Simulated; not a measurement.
# Hf_Zn (0) in a 54-atom cell of ZnS (F-43m)

Aim: the structure, spin and electronic states of Hf_Zn in ZnS (F-43m) with charge 0. The model is a cell of 54 host atoms with 1 Zn taken out and 1 Hf put in.

Main program and level: unnamed code; plane-wave PAW DFT, r2SCAN; relaxation and single points of a defect supercell.

**1. Set-up**

The cell holds 54 atoms: 26 Zn, 27 S and 1 Hf. Cell: a = 11.435 Å, b = 11.435 Å, c = 11.435 Å, α = 60.0°, β = 60.0°, γ = 60.0°. It derives from ZnS (space group F-43m). Nearest the centre at fractional (0.667, 0.333, 0.667): Hf47 at 0.00 Å, S22 at 2.33 Å, S40 at 2.33 Å, S24 at 2.33 Å, S28 at 2.33 Å, Zn43 at 3.81 Å, Zn35 at 3.81 Å, Zn11 at 3.81 Å.

Known beforehand: the electronic dielectric constant, 6.09, and the static one, 9.21, computed on the host (DFPT, PBEsol, on the r2SCAN cell), and a cell off the functional's own equilibrium shifts the ionic part.

The cell's shortest repeat is 11.4 Å.

The run is spin-polarised, with the moment locked to 2 μB.

**2. Geometry, r2SCAN**

Each atom starts 0.05 Å or so off its site in a random direction: a symmetric start keeps its symmetry, and would miss off-centre moves and Jahn–Teller distortions. Forces are taken at one point at (¼, ¼, ¼). The moment is locked at 2 μB to get this spin state; other moments, where tried, are runs of their own.

Contents of q0_M2.relax/input.yaml:

```yaml
crystal:
  lattice:
    - [0.0, 8.08548368, 8.08548368]
    - [8.08548368, 0.0, 8.08548368]
    - [8.08548368, 8.08548368, 0.0]
  atoms:
    - { symbol: Zn, position: [0.0, 0.0, 0.0] }
    - { symbol: S, position: [0.25, 0.25, 0.25] }
    - { symbol: Zn, position: [0.0, 0.0, 0.33333333] }
    - { symbol: S, position: [0.25, 0.25, 0.58333333] }
    - { symbol: Zn, position: [0.0, 0.0, 0.66666667] }
    - { symbol: S, position: [0.25, 0.25, 0.91666667] }
    - { symbol: Zn, position: [0.0, 0.33333333, 0.0] }
    - { symbol: S, position: [0.25, 0.58333333, 0.25] }
    - { symbol: Zn, position: [0.0, 0.33333333, 0.33333333] }
    - { symbol: S, position: [0.25, 0.58333333, 0.58333333] }
    - { symbol: Zn, position: [0.0, 0.33333333, 0.66666667] }
    - { symbol: S, position: [0.25, 0.58333333, 0.91666667] }
    - { symbol: Zn, position: [0.0, 0.66666667, 0.0] }
    - { symbol: S, position: [0.25, 0.91666667, 0.25] }
    - { symbol: Zn, position: [0.0, 0.66666667, 0.33333333] }
    - { symbol: S, position: [0.25, 0.91666667, 0.58333333] }
    - { symbol: Zn, position: [0.0, 0.66666667, 0.66666667] }
    - { symbol: S, position: [0.25, 0.91666667, 0.91666667] }
    - { symbol: Zn, position: [0.33333333, 0.0, 0.0] }
    - { symbol: S, position: [0.58333333, 0.25, 0.25] }
    - { symbol: Zn, position: [0.33333333, 0.0, 0.33333333] }
    - { symbol: S, position: [0.58333333, 0.25, 0.58333333] }
    - { symbol: Zn, position: [0.33333333, 0.0, 0.66666667] }
    - { symbol: S, position: [0.58333333, 0.25, 0.91666667] }
    - { symbol: Zn, position: [0.33333333, 0.33333333, 0.0] }
    - { symbol: S, position: [0.58333333, 0.58333333, 0.25] }
    - { symbol: Zn, position: [0.33333333, 0.33333333, 0.33333333] }
    - { symbol: S, position: [0.58333333, 0.58333333, 0.58333333] }
    - { symbol: Zn, position: [0.33333333, 0.33333333, 0.66666667] }
    - { symbol: S, position: [0.58333333, 0.58333333, 0.91666667] }
    - { symbol: Zn, position: [0.33333333, 0.66666667, 0.0] }
    - { symbol: S, position: [0.58333333, 0.91666667, 0.25] }
    - { symbol: Zn, position: [0.33333333, 0.66666667, 0.33333333] }
    - { symbol: S, position: [0.58333333, 0.91666667, 0.58333333] }
    - { symbol: Zn, position: [0.33333333, 0.66666667, 0.66666667] }
    - { symbol: S, position: [0.58333333, 0.91666667, 0.91666667] }
    - { symbol: Zn, position: [0.66666667, 0.0, 0.0] }
    - { symbol: S, position: [0.91666667, 0.25, 0.25] }
    - { symbol: Zn, position: [0.66666667, 0.0, 0.33333333] }
    - { symbol: S, position: [0.91666667, 0.25, 0.58333333] }
    - { symbol: Zn, position: [0.66666667, 0.0, 0.66666667] }
    - { symbol: S, position: [0.91666667, 0.25, 0.91666667] }
    - { symbol: Zn, position: [0.66666667, 0.33333333, 0.0] }
    - { symbol: S, position: [0.91666667, 0.58333333, 0.25] }
    - { symbol: Zn, position: [0.66666667, 0.33333333, 0.33333333] }
    - { symbol: S, position: [0.91666667, 0.58333333, 0.58333333] }
    - { symbol: Hf, position: [0.66666667, 0.33333333, 0.66666667] }
    - { symbol: S, position: [0.91666667, 0.58333333, 0.91666667] }
    - { symbol: Zn, position: [0.66666667, 0.66666667, 0.0] }
    - { symbol: S, position: [0.91666667, 0.91666667, 0.25] }
    - { symbol: Zn, position: [0.66666667, 0.66666667, 0.33333333] }
    - { symbol: S, position: [0.91666667, 0.91666667, 0.58333333] }
    - { symbol: Zn, position: [0.66666667, 0.66666667, 0.66666667] }
    - { symbol: S, position: [0.91666667, 0.91666667, 0.91666667] }
  host:
    repeats: [3, 3, 3]
    atoms:
      - { symbol: Zn, position: [0.0, 0.0, 0.0] }
      - { symbol: S, position: [0.75, 0.75, 0.75] }
basis:
  ecutwfc: 500
  xc_grid: 2
hamiltonian:
  xc: r2scan
  pseudopotentials: { kind: paw, paw: { folder: soft_1 } }
kpoints:
  mp_grid: { grid: [1, 1, 1], shift: [0.25, 0.25, 0.25] }
magnetization:
  spin_polarized: true
  initial_magnetization: 2
  spin_locking: { lock_magnetization: hard }
scf:
  occupations: { method: fixed }
  max_iter: 80
output:
  forces: true
  charged_corrections:
    epsilon: 6.09
    static_epsilon: 9.21
    defect_position: [0.666667, 0.333333, 0.666667]
relax:
  f_tol: 0.02
  max_steps: 80
  random_displacement: { amplitude: 0.05, seed: 2750 }
checkpoint:
  write: "../q0_M2.relax.run"
  compress: false
  write_wavefunctions: true
  write_every: 100000
```

Command:

```sh
dft run input.yaml --threads 4 --pin off --max-ram 15073MiB --backend cpu --events-out ev --progress --plain --runs-dir out
```

Numbers of over 12 decimals in the logs are rounded to 6 here.

Output:

```text
[... repeated set-up lines and file paths are left out, and long positions are rounded to six places ...]
Warning: This run holds its total moment fixed (magnetization.spin_locking.lock_magnetization: hard) and mixes its density by anderson or broyden (scf.mixing.algorithm, typed or taken by auto). [...]
Engine: dft, x86_64-unknown-linux-gnu
Pseudopotentials: kind: paw
Pseudopotential: Zn, paw, valence charge 12, recommended cutoff 500 eV (meta_gga), soft_1/Zn.paw
Pseudopotential: S, paw, valence charge 6, recommended cutoff 500 eV (meta_gga), soft_1/S.paw
Pseudopotential: Hf, paw, valence charge 26, recommended cutoff 500 eV (meta_gga), soft_1/Hf.paw
Functional definition: r2SCAN
  parameter k0 = 0.174
  parameter k1 = 0.065
  parameter a1 = 4.9479
  exchange = r2scan_x(k0 = k0, k1 = k1, a1 = a1)
  correlation = r2scan_c
Crystal: 54 atoms, lattice volume = 1057.178 Å³
Basis set: ecut = 500 eV, 26813 PW (Γ), exchange–correlation on 180×180×180 points (8 copies of the dense FFT grid, shifted against one another)
Bands: 305, of which v1, the nominal top of the filled ones, is band 250 counted from 1 (249 counted from 0)
Symmetry: 1 space group operations
k-points: 1
Non-local potential: Zn, projectors of the file, l = 0: 2, l = 1: 2, l = 2: 3, l = 3: 1
Non-local potential: S, projectors of the file, l = 0: 2, l = 1: 2, l = 2: 1
Non-local potential: Hf, projectors of the file, l = 0: 3, l = 1: 2, l = 2: 2, l = 3: 3
PAW form: soft (Blöchl's): semilocal exchange-correlation on the pseudo side does not see the compensation charge
PAW frozen core: Zn, regenerated for the run's functional (the file was generated under x = pbe(κ = 0.804, μ = 0.219515), c = pbe(β = 0.066725))
PAW frozen core: S, regenerated for the run's functional (the file was generated under x = pbe(κ = 0.804, μ = 0.219515), c = pbe(β = 0.066725))
PAW frozen core: Hf, regenerated for the run's functional (the file was generated under x = pbe(κ = 0.804, μ = 0.219515), c = pbe(β = 0.066725))
PAW one-centre angular grid: Zn, 590 points (default); XC on 160 Gauss nodes
PAW one-centre angular grid: S, 302 points (default); XC on 160 Gauss nodes
PAW one-centre angular grid: Hf, 974 points (default); XC on 224 Gauss nodes
Initial density: superposition of atomic densities (chi_scale 0.1, normalization cell, long waves kept (reshape's long-wave potential 0.21 eV rms))
Starting moments: Σ|m| = 2 μB on 54 of 54 sites
Initial wavefunctions: pseudopotential atomic-orbital guess
Functional: x = r2scan, c = r2scan; τ floored in thin density (d = 2e-4 eV/Å³)
SCF iter   1: F=—  HF=-126716.738753 eV  |F-HF|=—  |Δ(HF+E_count)|=         —  Δρ=3.20e-2 (↑3.20e-2 ↓3.01e-2)  dr2=7.68e1  dr2_τ=6.49e-1  dr2_m=3.04e-1  M=2.000 μB ∫|m|=2.054 μB  β_m=1.20  ethr=3.10e-3  ⟨swp⟩=5.0  Hψ=2208  notcnv=0  defer=102
preconditioner: auto → Resta (q_TF=auto, 2.408 Å⁻¹)  ε∞=5.7  [insulator: Δε(μ)=0.171 eV  Ē_g=11.729 eV  n_scr=258 (ndim 8)  ℏωp=25.3 eV  f_vac=0.000  ε∞_Penn≈5.7]
spin=Collinear: Resta preconditioning applied to the charge; magnetization (m = ρ↑ − ρ↓) channel mixes plain (no charge-response kernel on spin).
SCF iter   2: F=—  HF=-126707.766611 eV  |F-HF|=—  |Δ(HF+E_count)|=    8.97e0  Δρ=1.69e-2 (↑1.69e-2 ↓1.66e-2)  dr2=1.51e1  dr2_τ=2.09e-1  dr2_m=2.84e-2  M=2.000 μB ∫|m|=2.180 μB  β_m=1.20  ethr=3.10e-3  ⟨swp⟩=4.5  Hψ=1198  notcnv=0  defer=102  κ⁻¹=1.0e0(r=1)
SCF iter   3: F=—  HF=-126706.509186 eV  |F-HF|=—  |Δ(HF+E_count)|=    1.26e0  Δρ=9.20e-3 (↑8.57e-3 ↓9.20e-3)  dr2=3.97e0  dr2_τ=2.97e-2  dr2_m=1.62e-2  M=2.000 μB ∫|m|=2.252 μB  β_m=1.20  ethr=3.01e-3  ⟨swp⟩=3.0  Hψ=1076  notcnv=0  defer=104  κ⁻¹=4.9e-2(r=2)
SCF iter   4: F=—  HF=-126706.249027 eV  |F-HF|=—  |Δ(HF+E_count)|=   2.60e-1  Δρ=4.00e-3 (↑4.00e-3 ↓3.97e-3)  dr2=7.37e-1  dr2_τ=2.26e-3  dr2_m=3.18e-3  M=2.000 μB ∫|m|=2.229 μB  β_m=1.20  ethr=7.94e-4  ⟨swp⟩=3.0  Hψ=1196  notcnv=0  defer=102  κ⁻¹=9.0e-3(r=3)
SCF iter   5: F=—  HF=-126706.339292 eV  |F-HF|=—  |Δ(HF+E_count)|=   9.03e-2  Δρ=2.20e-3 (↑1.92e-3 ↓2.20e-3)  dr2=3.02e-1  dr2_τ=3.99e-3  dr2_m=2.99e-3  M=2.000 μB ∫|m|=2.172 μB  β_m=1.20  ethr=1.47e-4  ⟨swp⟩=3.0  Hψ=1101  notcnv=0  defer=106  κ⁻¹=7.7e-4(r=4)
SCF iter   6: F=—  HF=-126706.342083 eV  |F-HF|=—  |Δ(HF+E_count)|=   2.79e-3  Δρ=9.41e-4 (↑9.41e-4 ↓8.83e-4)  dr2=3.58e-2  dr2_τ=4.17e-4  dr2_m=1.58e-3  M=2.000 μB ∫|m|=2.187 μB  β_m=1.20  ethr=6.04e-5  ⟨swp⟩=4.0  Hψ=1028  notcnv=0  defer=106  κ⁻¹=4.7e-4(r=5)
SCF iter   7: F=—  HF=-126706.345609 eV  |F-HF|=—  |Δ(HF+E_count)|=   3.53e-3  Δρ=7.09e-4 (↑6.77e-4 ↓7.09e-4)  dr2=2.76e-2  dr2_τ=1.65e-4  dr2_m=6.95e-5  M=2.000 μB ∫|m|=2.199 μB  β_m=1.20  ethr=7.15e-6  ⟨swp⟩=2.5  Hψ=1097  notcnv=0  defer=106  κ⁻¹=7.1e-5(r=6)
SCF iter   8: F=—  HF=-126706.344502 eV  |F-HF|=—  |Δ(HF+E_count)|=   1.11e-3  Δρ=3.90e-4 (↑3.31e-4 ↓3.90e-4)  dr2=4.21e-3  dr2_τ=2.45e-5  dr2_m=5.71e-5  M=2.000 μB ∫|m|=2.196 μB  β_m=1.20  ethr=5.52e-6  ⟨swp⟩=3.5  Hψ=1024  notcnv=0  defer=106  κ⁻¹=4.3e-5(r=7)
SCF iter   9: F=—  HF=-126706.346279 eV  |F-HF|=—  |Δ(HF+E_count)|=   1.78e-3  Δρ=1.46e-4 (↑1.43e-4 ↓1.46e-4)  dr2=7.19e-4  dr2_τ=7.97e-6  dr2_m=4.15e-6  M=2.000 μB ∫|m|=2.196 μB  β_m=1.20  ethr=8.43e-7  ⟨swp⟩=2.0  Hψ=1144  notcnv=0  defer=106  κ⁻¹=3.7e-6(r=8)
SCF iter  10: F=—  HF=-126706.346588 eV  |F-HF|=—  |Δ(HF+E_count)|=   3.08e-4  Δρ=1.06e-4 (↑1.01e-4 ↓1.06e-4)  dr2=4.13e-4  dr2_τ=6.08e-6  dr2_m=3.43e-6  M=2.000 μB ∫|m|=2.196 μB  β_m=1.20  ethr=1.44e-7  ⟨swp⟩=2.0  Hψ=978  notcnv=0  defer=106  κ⁻¹=8.5e-6(r=8)
SCF iter  11: F=—  HF=-126706.346742 eV  |F-HF|=—  |Δ(HF+E_count)|=   1.54e-4  Δρ=3.20e-5 (↑3.03e-5 ↓3.20e-5)  dr2=4.70e-5  dr2_τ=4.09e-7  dr2_m=1.10e-6  M=2.000 μB ∫|m|=2.195 μB  β_m=1.20  ethr=8.26e-8  ⟨swp⟩=2.5  Hψ=1015  notcnv=0  defer=106  κ⁻¹=6.7e-6(r=8)
SCF iter  12: F=—  HF=-126706.346741 eV  |F-HF|=—  |Δ(HF+E_count)|=   1.03e-6  Δρ=1.71e-5 (↑1.71e-5 ↓1.68e-5)  dr2=1.15e-5  dr2_τ=1.19e-7  dr2_m=2.40e-7  M=2.000 μB ∫|m|=2.195 μB  β_m=1.20  ethr=9.40e-9  ⟨swp⟩=2.0  Hψ=1001  notcnv=0  defer=106  κ⁻¹=9.0e-6(r=8)
SCF iter  13: F=-126706.346747 eV  HF=-126706.346744 eV  |F-HF|=2.88e-6  |Δ(HF+E_count)|=   3.72e-6  Δρ=1.01e-5 (↑9.93e-6 ↓1.01e-5)  dr2=3.26e-6  dr2_τ=2.98e-8  dr2_m=4.09e-8  M=2.000 μB ∫|m|=2.195 μB  ethr=2.00e-9  ⟨swp⟩=4.0  Hψ=2118  notcnv=0
SCF 1 converged in 13 iterations: F = -126706.346747 eV  dr2 = 3.26e-6
  greatest PAW one-centre occupation: 0.998 electrons in one spin orbital (limit 2), on the Hf atom at site 46 (counted from 0), in its partial waves of l = 3
[...]
SCF iter   1: F=—  HF=-126707.213287 eV  |F-HF|=—  |Δ(HF+E_count)|=         —  Δρ=2.40e-4 (↑2.03e-4 ↓2.40e-4)  dr2=1.31e-3  dr2_τ=1.36e-3  dr2_m=2.00e-5  M=2.000 μB ∫|m|=2.190 μB  β_m=1.20  ethr=4.81e-6  ⟨swp⟩=6.0  Hψ=1525  notcnv=0  defer=106
SCF iter   2: F=—  HF=-126707.217754 eV  |F-HF|=—  |Δ(HF+E_count)|=   4.47e-3  Δρ=1.60e-4 (↑1.60e-4 ↓1.52e-4)  dr2=4.89e-4  dr2_τ=2.50e-6  dr2_m=6.62e-7  M=2.000 μB ∫|m|=2.191 μB  β_m=1.20  ethr=2.63e-7  ⟨swp⟩=2.5  Hψ=1175  notcnv=0  defer=106  κ⁻¹=1.0e0(r=1)
SCF iter   3: F=—  HF=-126707.217795 eV  |F-HF|=—  |Δ(HF+E_count)|=   4.14e-5  Δρ=1.08e-4 (↑1.05e-4 ↓1.08e-4)  dr2=2.36e-4  dr2_τ=1.01e-6  dr2_m=1.33e-7  M=2.000 μB ∫|m|=2.191 μB  β_m=1.20  ethr=9.79e-8  ⟨swp⟩=1.5  Hψ=516  notcnv=0  defer=103  κ⁻¹=2.8e-2(r=2)
SCF iter   4: F=—  HF=-126707.217853 eV  |F-HF|=—  |Δ(HF+E_count)|=   5.82e-5  Δρ=2.20e-5 (↑2.17e-5 ↓2.20e-5)  dr2=2.51e-5  dr2_τ=6.61e-8  dr2_m=2.02e-7  M=2.000 μB ∫|m|=2.191 μB  β_m=1.20  ethr=4.71e-8  ⟨swp⟩=2.0  Hψ=1014  notcnv=0  defer=97  κ⁻¹=1.4e-3(r=3)
SCF iter   5: F=—  HF=-126707.218536 eV  |F-HF|=—  |Δ(HF+E_count)|=   6.82e-4  Δρ=1.43e-5 (↑1.43e-5 ↓1.42e-5)  dr2=1.23e-5  dr2_τ=2.50e-8  dr2_m=4.31e-8  M=2.000 μB ∫|m|=2.191 μB  β_m=1.20  ethr=5.03e-9  ⟨swp⟩=2.0  Hψ=766  notcnv=0  defer=96  κ⁻¹=1.4e-3(r=4)
SCF iter   6: F=—  HF=-126707.218537 eV  |F-HF|=—  |Δ(HF+E_count)|=   9.48e-7  Δρ=4.76e-6 (↑4.40e-6 ↓4.76e-6)  dr2=1.03e-6  dr2_τ=7.41e-9  dr2_m=2.69e-8  M=2.000 μB ∫|m|=2.191 μB  β_m=1.20  ethr=2.47e-9  ⟨swp⟩=2.0  Hψ=1014  notcnv=0  defer=96  κ⁻¹=1.8e-4(r=5)
SCF iter   7: F=—  HF=-126707.218537 eV  |F-HF|=—  |Δ(HF+E_count)|=   1.53e-7  Δρ=3.79e-6 (↑3.79e-6 ↓3.62e-6)  dr2=5.28e-7  dr2_τ=1.92e-9  dr2_m=1.84e-9  M=2.000 μB ∫|m|=2.191 μB  β_m=1.20  ethr=2.06e-10  ⟨swp⟩=2.0  Hψ=1001  notcnv=0  defer=96  κ⁻¹=5.4e-5(r=6)
SCF iter   8: F=—  HF=-126707.218537 eV  |F-HF|=—  |Δ(HF+E_count)|=   1.48e-7  Δρ=1.57e-6 (↑1.30e-6 ↓1.57e-6)  dr2=7.66e-8  dr2_τ=4.46e-10  dr2_m=1.63e-9  M=2.000 μB ∫|m|=2.191 μB  β_m=1.20  ethr=2.00e-11  ⟨swp⟩=2.5  Hψ=2204  notcnv=0  κ⁻¹=1.0e-5(r=7)
SCF iter   9: F=-126707.218537 eV  HF=-126707.218537 eV  |F-HF|=6.21e-9  |Δ(HF+E_count)|=   3.85e-8  Δρ=7.89e-7 (↑7.21e-7 ↓7.89e-7)  dr2=2.70e-8  dr2_τ=9.60e-11  dr2_m=1.66e-10  M=2.000 μB ∫|m|=2.191 μB  ethr=1.53e-11  ⟨swp⟩=4.0  Hψ=1872  notcnv=0
SCF 4 converged in 9 iterations: F = -126707.218537 eV  dr2 = 2.70e-8
relax step   4: F+E_penalty+E_count = -126707.21853705 eV  Δ(F+E_penalty+E_count) = -1.706e-3 eV  max|allowed force component| = 9.921e-3 eV/Å  Δτ_max = 0.0077 Å  (9 SCF iters, accepted)
NSCF: frozen V_eff on 1 k-points
the band table was solved once a step of the walk had ended and its energy, with any forces and stress, was formed, with the checks that follow a solve (2679 applications of the Hamiltonian). They found nothing against the state; [...]
iter 1 solved again at ethr=5.40e-12 eV; its pass at ethr=3.10e-3 eV (dr2=2.70e-8 eV) is discarded
SCF iter   1: F=—  HF=-126707.218537 eV  |F-HF|=—  |Δ(HF+E_count)|=         —  Δρ=7.90e-7 (↑7.21e-7 ↓7.90e-7)  dr2=2.70e-8  dr2_τ=9.61e-11  dr2_m=1.66e-10  M=2.000 μB ∫|m|=2.191 μB  β_m=1.20  ethr=5.40e-12  ⟨swp⟩=2.5  Hψ=2193  notcnv=0
SCF iter   2: F=-126707.218537 eV  HF=-126707.218537 eV  |F-HF|=4.41e-9  |Δ(HF+E_count)|=   3.86e-9  Δρ=5.85e-7 (↑5.74e-7 ↓5.85e-7)  dr2=1.72e-8  dr2_τ=4.71e-11  dr2_m=1.16e-11  M=2.000 μB ∫|m|=2.191 μB  ethr=5.40e-12  ⟨swp⟩=3.0  Hψ=1373  notcnv=0
SCF 5 converged in 2 iterations: F = -126707.218537 eV  dr2 = 1.72e-8
NSCF: frozen V_eff on 1 k-points
the band table was solved once a step of the walk had ended and its energy, with any forces and stress, was formed, with the checks that follow a solve (1855 applications of the Hamiltonian). They found nothing against the state; [...]
SCF converged after 2 iterations
Stability not checked: this state was not tested for a lower state beside it, because the mixer in use, unlike msr1, does not test its closes by its own steps (another_mixer; see scf.mixing.algorithm and scf.lower_state_search)
Magnetization: 2.0000 μB (251.0000 up, 249.0000 down)
Absolute magnetization: 2.2179 μB (∫|ρ↑−ρ↓|, with the PAW one-centre terms)
Spin contamination: 0.0087 ħ² per cell (⟨S²⟩ above its minimum at these occupations)
Per-site moments (μB) at R_I (Å): [(9.080068482947225e-5, 0.958496), (0.00301811, 0.952625), (6.901739184342496e-5, 0.960026), [... 51 left out ...]
Free energy (F): -126707.218537 eV
Harris-Foulkes:  -126707.218537 eV  (|F-HF|=4.41e-9)
Internal energy: -126707.218537 eV  (E = F + TS)
E sigma→0 (E₀):  -126707.218537 eV
Fermi energy:    8.564774 (↑ 8.564774, ↓ 5.738601) eV
--- Per-component energies (eV) ---
  E_band       = -207.006494
  E_kinetic    = 7085.815568
  E_local      = -67758.132812  (includes V_loc(G=0)·N_el)
  E_nonlocal   = 22468.520424
  E_hartree    = 26755.663933
  E_xc         = -4344.600594
  E_vxc        = -4030.963756  (∫ρ·V_xc dr)
  E_paw        = -74204.900408  (= ΣΔE_a)
  E_vpaw       = -11679.756268  (= ΣTr[D̂ρ^β])
  E_aug_tail   = 0.001874  (compensation charges beyond the density's cutoff)
  E_vtau       = 196.182633  (kinetic-family band-sum trace: ∫τ·v_τ [+ j·A + Jᵃ·Aᵃ] dr)
  E_ewald      = -36702.196338
  E_core_change = -7.390186  (= ΣΔE_core)
  E_smearing   = -0.000000  (= −TS)
  E_closure    = 0.000000  (closes the sum)
  Σ components = -126707.218537   (vs F -126707.218537, Δ=0.00e0)
--- Forces (eV/Å), atoms counted from 1 ---
  atom   1  Zn     0.00373422     0.00022745     0.00443133
  atom   2  S     -0.00228514    -0.00696220    -0.00238427
  [... 8 atoms left out ...]
  atom  11  Zn    -0.00064018     0.00232918     0.00993787
  [... 10 atoms left out ...]
  atom  22  S      0.00102817    -0.00274829     0.00256220
  [... 1 atom left out ...]
  atom  24  S     -0.00662351    -0.00870802    -0.00343335
  atom  25  Zn     0.00366804     0.00938641     0.00335496
  [... 2 atoms left out ...]
  atom  28  S     -0.00852721     0.00472610     0.00282791
  [... 6 atoms left out ...]
  atom  35  Zn     0.00479655    -0.00813244    -0.00207895
  [... 4 atoms left out ...]
  atom  40  S      0.00023256    -0.00907659    -0.00125014
  [... 2 atoms left out ...]
  atom  43  Zn     0.00444817     0.00452346     0.00322805
  [... 3 atoms left out ...]
  atom  47  Hf    -0.00528068    -0.00081979    -0.00099909
  [... 5 atoms left out ...]
  atom  53  Zn     0.00196868    -0.00564155    -0.00121164
  [... 1 atom left out ...]
  max |Σ_I F_I| component: 7.65e-4 eV/Å
--- Band table (eV) ---
  k-point 0 ↑: bands = ["-55.7406", "-24.0288", "-24.0108", "-24.0107", [... 297 left out ...] "12.9645", "13.0679", "13.0690", "13.1931"]
  k-point 0 ↓: bands = ["-55.3013", "-23.3313", "-23.2713", "-23.2703", [... 297 left out ...] "12.9944", "13.1167", "13.1179", "13.2235"]
--- Relaxed structure (4 steps of the walk, 4 accepted, 0 SCFs on fresh bases) ---
  F+E_penalty+E_count = -126707.21853705 eV   max|allowed force component| = 9.921e-3 eV/Å
  atoms:
    - { symbol: Zn, position: [-0.000918, -0.000348, -7.941497708853636e-5] }
    - { symbol: S, position: [0.249959, 0.249778, 0.250510] }
    [... 8 atoms left out ...]
    - { symbol: Zn, position: [0.002504, 0.333320, 0.667211] }
    [... 10 atoms left out ...]
    - { symbol: S, position: [0.578372, 0.245256, 0.579137] }
    [... 1 atom left out ...]
    - { symbol: S, position: [0.579068, 0.246089, 0.929624] }
    - { symbol: Zn, position: [0.330032, 0.333158, 0.003110] }
    [... 2 atoms left out ...]
    - { symbol: S, position: [0.579212, 0.595851, 0.579780] }
    [... 6 atoms left out ...]
    - { symbol: Zn, position: [0.330413, 0.669401, 0.666829] }
    [... 4 atoms left out ...]
    - { symbol: S, position: [0.928660, 0.246152, 0.579793] }
    [... 2 atoms left out ...]
    - { symbol: Zn, position: [0.666360, 0.333272, 0.003551] }
    [... 3 atoms left out ...]
    - { symbol: Hf, position: [0.666115, 0.333322, 0.667095] }
    [... 5 atoms left out ...]
    - { symbol: Zn, position: [0.666615, 0.669585, 0.667212] }
    [... 1 atom left out ...]
```

Run time: 3.5 min. Hardware: 4 threads of Intel Xeon 6975P-C (Granite Rapids), shared host; peak memory 5.1 GiB.

(Continued in part 2 of 2.)

[Logs are printed without paths, hosts, clocks, repeated set-up lines and the standing remarks that a program may print on its own settings, such as how far it seeks lower states.]

[Hosts, paths, dates, database ids (printed as entryN), source tags and the programs' standing remarks are cut or masked in the printed files.]

[A defect's name tells the site on which it was built; relaxed atoms can leave that site.]

[For some hosts the program warned that the k-mesh of the response run may be too coarse for force constants and the static dielectric constant; such warnings are not shown here.]
